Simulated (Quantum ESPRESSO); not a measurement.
## Band extrema and thermoelectric coefficients of GaAs

Aim: where do the bands of GaAs have their extrema, how heavy are electrons and holes, and what Seebeck coefficient follows?

Main program and level: Quantum ESPRESSO 7.5; DFT PBEsol, scalar-relativistic, plane waves, GBRV ultrasoft pseudopotentials.

The experiments to compare with:

For GaAs, zincblende (semi-insulating GaAs(001) reference substrate, 300 K), “Evidence of valence band perturbations in GaAsN/GaAs(001): A combined variable-angle spectroscopic ellipsometry and modulated photoreflectance investigation” (2008, arxiv:0805.2212) gives, by modulated photoreflectance, low-field lineshape fit: band gap (direct gap E0 at Gamma from PR) 1.418 ± 0.005 eV.

Report form: the programs' logs are mostly left out.

## (1) The starting structure

Symmetry: F-43m, No. 216, cubic system. The conventional cell has a = 5.653 Å, b = 5.653 Å, c = 5.653 Å, α = 90.00°, β = 90.00°, γ = 90.00°. Nearest to As lie 4 Ga at 2.45 Å. Nearest to Ga lie 4 As at 2.45 Å. Farther neighbours are not listed.

## (2) A first look on a coarse mesh

A coarse mesh with broad smearing shows cheaply whether there is a gap and how far the cell is from rest. The later settings follow from it.

The input, probe.in:

```
&CONTROL
  calculation = 'scf'
  prefix      = 'x'
  outdir      = './tmp'
  pseudo_dir  = './pseudo'
  tprnfor     = .true.
  tstress     = .true.
  verbosity   = 'high'
/
&SYSTEM
  ibrav       = 0
  nat         = 2
  ntyp        = 2
  ecutwfc     = 45.0
  ecutrho     = 270.0
  occupations = 'smearing'
  smearing    = 'gaussian'
  degauss     = 0.01
/
&ELECTRONS
  conv_thr         = 1.0d-07
  mixing_beta      = 0.7
  electron_maxstep = 100
/
ATOMIC_SPECIES
 As     74.9216  As.upf
 Ga     69.7230  Ga.upf
CELL_PARAMETERS angstrom
     0.000000000    2.826500000    2.826500000
     2.826500000    0.000000000    2.826500000
     2.826500000    2.826500000    0.000000000
ATOMIC_POSITIONS crystal
 As     0.000000000   0.000000000   0.000000000
 Ga     0.250000000   0.250000000   0.250000000
K_POINTS automatic
 6 6 6 0 0 0
```

Command:

```
$ OMP_NUM_THREADS=1 mpirun -n 4 pw.x -nk 4 -in probe.in > probe.out
```

Wall time 4.4 s (4 MPI ranks of Arm Neoverse V1, shared host); peak memory 0.08 GiB; 17 s of CPU time.

Numbers from this step:

```yaml
free_energy: -6190.8551 eV
energy_per_atom: -3095.4275 eV
volume_per_atom: 22.58 Å³
pressure: -0.29 GPa
gap_on_the_ground_state_mesh: 0.4503 eV
```

The cell starts near rest (-0.3 GPa), and the mesh shows a gap of 0.45 eV.

## (3) Relaxation

Gaps and masses hang on the geometry, which is therefore relaxed at this level first.

The input, relax.in:

```
&CONTROL
  calculation   = 'vc-relax'
  prefix        = 'x'
  outdir        = './tmp'
  pseudo_dir    = './pseudo'
  tprnfor       = .true.
  tstress       = .true.
  forc_conv_thr = 2.0d-05
  etot_conv_thr = 1.0d-07
  nstep         = 40
/
&SYSTEM
  ibrav       = 0
  nat         = 2
  ntyp        = 2
  ecutwfc     = 45.0
  ecutrho     = 270.0
  occupations = 'fixed'
  nbnd        = 14
/
&ELECTRONS
  conv_thr         = 1.0d-11
  mixing_beta      = 0.7
  electron_maxstep = 100
/
&IONS
/
&CELL
  press_conv_thr = 0.1
/
ATOMIC_SPECIES
 As     74.9216  As.upf
 Ga     69.7230  Ga.upf
CELL_PARAMETERS angstrom
     0.000000000    2.826500000    2.826500000
     2.826500000    0.000000000    2.826500000
     2.826500000    2.826500000    0.000000000
ATOMIC_POSITIONS crystal
 As     0.000000000   0.000000000   0.000000000
 Ga     0.250000000   0.250000000   0.250000000
K_POINTS automatic
 10 10 10 0 0 0
```

Command:

```
$ OMP_NUM_THREADS=1 mpirun -n 4 pw.x -nk 4 -in relax.in > relax.out
```

It took 40 s on 4 MPI ranks; peak memory 0.08 GiB; 2.6 min of CPU time.

Little changed from the start: no atom moved by 0.005 Å and no cell edge by 0.1 %.

Numbers from this step:

```yaml
free_energy: -6190.8809 eV
energy_per_atom: -3095.4404 eV
volume_per_atom: 22.62 Å³
pressure: 0.003000 GPa
gap_on_the_ground_state_mesh: 0.4419 eV
```

## (4) Ground state

The self-consistent density of the unstrained cell, on which its band runs build.

The input, scf.in:

```
&CONTROL
  calculation = 'scf'
  prefix      = 'x'
  outdir      = './tmp'
  pseudo_dir  = './pseudo'
  tprnfor     = .true.
  tstress     = .true.
/
&SYSTEM
  ibrav       = 0
  nat         = 2
  ntyp        = 2
  ecutwfc     = 45.0
  ecutrho     = 270.0
  occupations = 'fixed'
  nbnd        = 14
/
&ELECTRONS
  conv_thr         = 1.0d-12
  mixing_beta      = 0.7
  electron_maxstep = 100
/
ATOMIC_SPECIES
 As     74.9216  As.upf
 Ga     69.7230  Ga.upf
CELL_PARAMETERS angstrom
     0.000000000    2.827986475    2.827986475
     2.827986475    0.000000000    2.827986475
     2.827986475    2.827986475    0.000000000
ATOMIC_POSITIONS crystal
 As     0.000000000   0.000000000   0.000000000
 Ga     0.250000000   0.250000000   0.250000000
K_POINTS automatic
 10 10 10 0 0 0
```

Command:

```
$ OMP_NUM_THREADS=1 mpirun -n 4 pw.x -nk 4 -in scf.in > scf.out
```

Run time: 12 s. Hardware: 4 MPI ranks; peak memory 0.08 GiB.

Numbers from this step:

- pressure: 0.002 GPa

At this level the gap is 0.44 eV on the k-mesh of the self-consistent run, which can miss the band edges.

## (5) Band mesh and path

A mesh of 18×18×18 points at fixed density shows where the extrema lie and feeds the interpolation.

The input, nscf.in:

```
&CONTROL
  verbosity = 'high'
  calculation = 'nscf'
  prefix      = 'x'
  outdir      = './tmp'
  pseudo_dir  = './pseudo'
/
&SYSTEM
  nbnd = 20
  ibrav       = 0
  nat         = 2
  ntyp        = 2
  ecutwfc     = 45.0
  ecutrho     = 270.0
  occupations = 'fixed'
/
&ELECTRONS
  diago_full_acc = .true.
  diago_thr_init = 1.0d-9
  conv_thr         = 1.0d-12
  mixing_beta      = 0.7
  electron_maxstep = 100
/
ATOMIC_SPECIES
 As     74.9216  As.upf
 Ga     69.7230  Ga.upf
CELL_PARAMETERS angstrom
     0.000000000    2.827986475    2.827986475
     2.827986475    0.000000000    2.827986475
     2.827986475    2.827986475    0.000000000
ATOMIC_POSITIONS crystal
 As     0.000000000   0.000000000   0.000000000
 Ga     0.250000000   0.250000000   0.250000000
K_POINTS automatic
 18 18 18 0 0 0
```

Command:

```
$ OMP_NUM_THREADS=1 mpirun -n 4 pw.x -nk 4 -in nscf.in > nscf.out
```

Elapsed: 26 s, on 4 MPI ranks; peak memory 0.08 GiB; 1.8 min of CPU time.

Numbers from this step:

```yaml
gap_on_the_band_mesh: 0.4419 eV
```

## (6) Bands along a path

The levels are followed along a path through the zone.

A path through the symmetry points, for the eye.

bands.in, as its differences from nscf.in of step 5:

```diff
@@ -2,3 +2,3 @@
   verbosity = 'high'
-  calculation = 'nscf'
+  calculation = 'bands'
   prefix      = 'x'
@@ -33,3 +33,12 @@
  Ga     0.250000000   0.250000000   0.250000000
-K_POINTS automatic
- 18 18 18 0 0 0
+K_POINTS crystal
+ 50
+   0.000000000  0.000000000  0.000000000 1
+  -0.062500000 -0.062500000  0.000000000 1
+  -0.125000000 -0.125000000  0.000000000 1
+  -0.187500000 -0.187500000  0.000000000 1
+  -0.250000000 -0.250000000  0.000000000 1
+  -0.312500000 -0.312500000  0.000000000 1
+  -0.375000000 -0.375000000  0.000000000 1
+  -0.437500000 -0.437500000  0.000000000 1
+      [... 42 more points cut here ...]
```

Command:

```
$ OMP_NUM_THREADS=1 mpirun -n 4 pw.x -nk 4 -in bands.in > bands.out
```

It took 7.9 s on 4 MPI ranks; peak memory 0.08 GiB.

Electronic bands along the path, in eV, zero at the Fermi or highest occupied level of the dense run; v1 is the highest filled band, c1 the lowest empty one:

```
    point     v3     v2     v1    c1    c2     c3     c4
        Γ   0.00   0.00   0.00  0.44  3.70   3.70   3.70
  halfway  -4.11  -1.70  -1.70  1.90  3.20   6.59   6.59
        X  -6.84  -2.69  -2.69  1.35  1.57  10.15  10.15
  halfway  -6.79  -3.23  -2.58  1.55  2.49   9.16   9.40
        U  -6.66  -3.90  -2.27  1.87  4.57   7.90   8.04
jump to K  -6.66  -3.90  -2.27  1.87  4.57   7.90   8.04
  halfway  -4.58  -2.47  -0.68  2.65  4.68   4.78   5.57
        Γ   0.00   0.00   0.00  0.44  3.70   3.70   3.70
  halfway  -4.17  -0.68  -0.68  1.38  4.57   4.57   5.88
        L  -6.67  -1.14  -1.14  0.93  4.59   4.59   7.61
  halfway  -6.51  -3.26  -1.95  2.98  4.08   6.31   7.63
        W  -6.66  -3.57  -3.38  4.59  4.63   5.36   5.95
  halfway  -6.76  -3.17  -3.07  2.46  2.69   8.10   8.30
        X  -6.84  -2.69  -2.69  1.35  1.57  10.15  10.15
```

On this path the gap is direct, 0.44 eV, with the valence top at Γ and the conduction bottom at Γ.

## (7) Search between mesh points

An extremum need not lie on a mesh point. Small steps around each candidate give slope and curvature, and a Newton step moves towards the true extremum.

bands.in, as its differences from that of step 6:

```diff
@@ -34,11 +34,21 @@
 K_POINTS crystal
- 50
-   0.000000000  0.000000000  0.000000000 1
-  -0.062500000 -0.062500000  0.000000000 1
-  -0.125000000 -0.125000000  0.000000000 1
-  -0.187500000 -0.187500000  0.000000000 1
-  -0.250000000 -0.250000000  0.000000000 1
-  -0.312500000 -0.312500000  0.000000000 1
-  -0.375000000 -0.375000000  0.000000000 1
-  -0.437500000 -0.437500000  0.000000000 1
-      [... 42 more points cut here ...]
+ 19
+   0.000000000  0.444444444  0.444444444 1
+   0.000000000  0.468500706  0.468500706 1
+   0.024056261  0.444444444  0.468500706 1
+   0.024056261  0.468500706  0.444444444 1
+   0.017010345  0.461454790  0.478465135 1
+  -0.017010345  0.461454790  0.444444444 1
+   0.017010345  0.478465135  0.461454790 1
+  -0.017010345  0.444444444  0.461454790 1
+   0.034020691  0.461454790  0.461454790 1
+   0.000000000  0.427434099  0.461454790 1
+   0.000000000  0.420388183  0.420388183 1
+  -0.024056261  0.444444444  0.420388183 1
+  -0.024056261  0.420388183  0.444444444 1
+  -0.017010345  0.427434099  0.410423754 1
+   0.017010345  0.427434099  0.444444444 1
+  -0.017010345  0.410423754  0.427434099 1
+   0.017010345  0.444444444  0.427434099 1
+  -0.034020691  0.427434099  0.427434099 1
+   0.000000000  0.461454790  0.427434099 1
```

Elapsed: 4.2 s, on 4 MPI ranks; peak memory 0.08 GiB; 17 s of CPU time.

## (8) Search between mesh points

The input, bands.in:

```
&CONTROL
  verbosity = 'high'
  calculation = 'bands'
  prefix      = 'x'
  outdir      = './tmp'
  pseudo_dir  = './pseudo'
/
&SYSTEM
  nbnd = 20
  ibrav       = 0
  nat         = 2
  ntyp        = 2
  ecutwfc     = 45.0
  ecutrho     = 270.0
  occupations = 'fixed'
/
&ELECTRONS
  diago_full_acc = .true.
  diago_thr_init = 1.0d-9
  conv_thr         = 1.0d-12
  mixing_beta      = 0.7
  electron_maxstep = 100
/
ATOMIC_SPECIES
 As     74.9216  As.upf
 Ga     69.7230  Ga.upf
CELL_PARAMETERS angstrom
     0.000000000    2.827986475    2.827986475
     2.827986475    0.000000000    2.827986475
     2.827986475    2.827986475    0.000000000
ATOMIC_POSITIONS crystal
 As     0.000000000   0.000000000   0.000000000
 Ga     0.250000000   0.250000000   0.250000000
K_POINTS crystal
 19
   0.000000000  0.431437173  0.431437173 1
   0.000000000  0.439455927  0.439455927 1
   0.008018754  0.431437173  0.439455927 1
   0.008018754  0.439455927  0.431437173 1
   0.005670115  0.437107288  0.442777403 1
  -0.005670115  0.437107288  0.431437173 1
   0.005670115  0.442777403  0.437107288 1
  -0.005670115  0.431437173  0.437107288 1
   0.011340230  0.437107288  0.437107288 1
   0.000000000  0.425767058  0.437107288 1
   0.000000000  0.423418419  0.423418419 1
  -0.008018754  0.431437173  0.423418419 1
  -0.008018754  0.423418419  0.431437173 1
  -0.005670115  0.425767058  0.420096943 1
   0.005670115  0.425767058  0.431437173 1
  -0.005670115  0.420096943  0.425767058 1
   0.005670115  0.431437173  0.425767058 1
  -0.011340230  0.425767058  0.425767058 1
   0.000000000  0.437107288  0.425767058 1
```

The job ended after 4.4 s (4 MPI ranks; peak memory 0.08 GiB).

## (9) Effective masses

The curvature is taken from levels at small steps around each extremum, in 13 directions and at two step lengths.

The input, bands.in:

```
&CONTROL
  verbosity = 'high'
  calculation = 'bands'
  prefix      = 'x'
  outdir      = './tmp'
  pseudo_dir  = './pseudo'
/
&SYSTEM
  nbnd = 20
  ibrav       = 0
  nat         = 2
  ntyp        = 2
  ecutwfc     = 45.0
  ecutrho     = 270.0
  occupations = 'fixed'
/
&ELECTRONS
  diago_full_acc = .true.
  diago_thr_init = 1.0d-9
  conv_thr         = 1.0d-12
  mixing_beta      = 0.7
  electron_maxstep = 100
/
ATOMIC_SPECIES
 As     74.9216  As.upf
 Ga     69.7230  Ga.upf
CELL_PARAMETERS angstrom
     0.000000000    2.827986475    2.827986475
     2.827986475    0.000000000    2.827986475
     2.827986475    2.827986475    0.000000000
ATOMIC_POSITIONS crystal
 As     0.000000000   0.000000000   0.000000000
 Ga     0.250000000   0.250000000   0.250000000
K_POINTS crystal
 212
   0.000000000  0.000000000  0.000000000 1
   0.000000000  0.003600704  0.003600704 1
   0.003600704  0.000000000  0.003600704 1
   0.003600704  0.003600704  0.000000000 1
   0.002546082  0.002546082  0.005092165 1
  -0.002546082  0.002546082  0.000000000 1
   0.002546082  0.005092165  0.002546082 1
  -0.002546082  0.000000000  0.002546082 1
      [... 204 more points cut here ...]
```

Wall time 34 s (4 MPI ranks); peak memory 0.08 GiB.

This step gave:

- gap: 0.4419 eV
- least direct gap at the extrema: 0.4419 eV

Principal masses from central differences at 0.008 and 0.03 1/Å; none where several bands meet, where no mass tensor could be fitted or where the gap at the point is too small for a parabola; 0.04 and 0.08 1/Å away from Γ, extrapolated to zero step, since the plane-wave count jumps with k. Band extrema:

```
      band     point  k1      k2      k3  valleys in the zone  degeneracy  E - E_VBM (eV)  direct gap there (eV)  m1 (m_e)  m2 (m_e)  m3 (m_e)  DOS mass of one valley (m_e)  conductivity mass (m_e)  non-parabolicity (1/eV)
conduction         Γ   0       0       0                    1           1          0.4419                 0.4419    0.0262    0.0262    0.0262                        0.0262                   0.0262                      2.2
conduction         L   0       0     0.5                    4           1          0.9245                  2.069    0.0991    0.0991      1.67                         0.254                    0.144                     0.35
conduction  Γ-X 0.86   0  0.4301  0.4301                    6           1           1.311                   3.92     0.213     0.213      1.11                          0.37                    0.292                        -
   valence         Γ   0       0       0                    1           3               0                 0.4419         -         -         -                             -                        -                        -
```

Cartesian directions of the cell. Directional masses, by row:

```
      band     point  branch from the edge  offset from the edge (eV)  m along 100 (m_e)  m along 010 (m_e)  m along 001 (m_e)  m along 110 (m_e)  m along 101 (m_e)  m along 011 (m_e)  m along 111 (m_e)
conduction         Γ                     1                          0             0.0261             0.0261             0.0261             0.0262             0.0262             0.0262             0.0262
conduction         L                     1                          0              0.144              0.144              0.144              0.266             0.0992             0.0992              0.111
conduction  Γ-X 0.86                     1                          0               1.12              0.213              0.213              0.358              0.358              0.214              0.292
   valence         Γ                     1                          0               0.34               0.34               0.34               2.45               2.45               2.45                0.8
   valence         Γ                     2                          0               0.34               0.34               0.34               0.34               0.34               0.34                0.8
   valence         Γ                     3                          0              0.026              0.026              0.026             0.0245             0.0245             0.0245              0.024
```

The band alignment (eV, zero at the valence-band maximum):

```
                     energy (eV)
       conduction Γ         0.44
       conduction L         0.93
conduction Γ-X 0.86         1.31
          valence Γ         0.00
          valence Γ         0.00
          valence Γ         0.00
```

The refined gap is 0.442 eV, within a few meV of the value on the ground-state mesh. The valence top is threefold here, which spin–orbit coupling would split.

[end of part 1 of 2]

[Launcher and loader lines and one remark on files are left out of these logs.]

[Logs are printed without paths, hosts, clocks, repeated set-up lines and the standing remarks that a program may print on its own settings, such as how far it seeks lower states.]

[Hosts, paths, dates, database ids (printed as entryN), source tags and the programs' standing remarks are cut or masked in the printed files.]
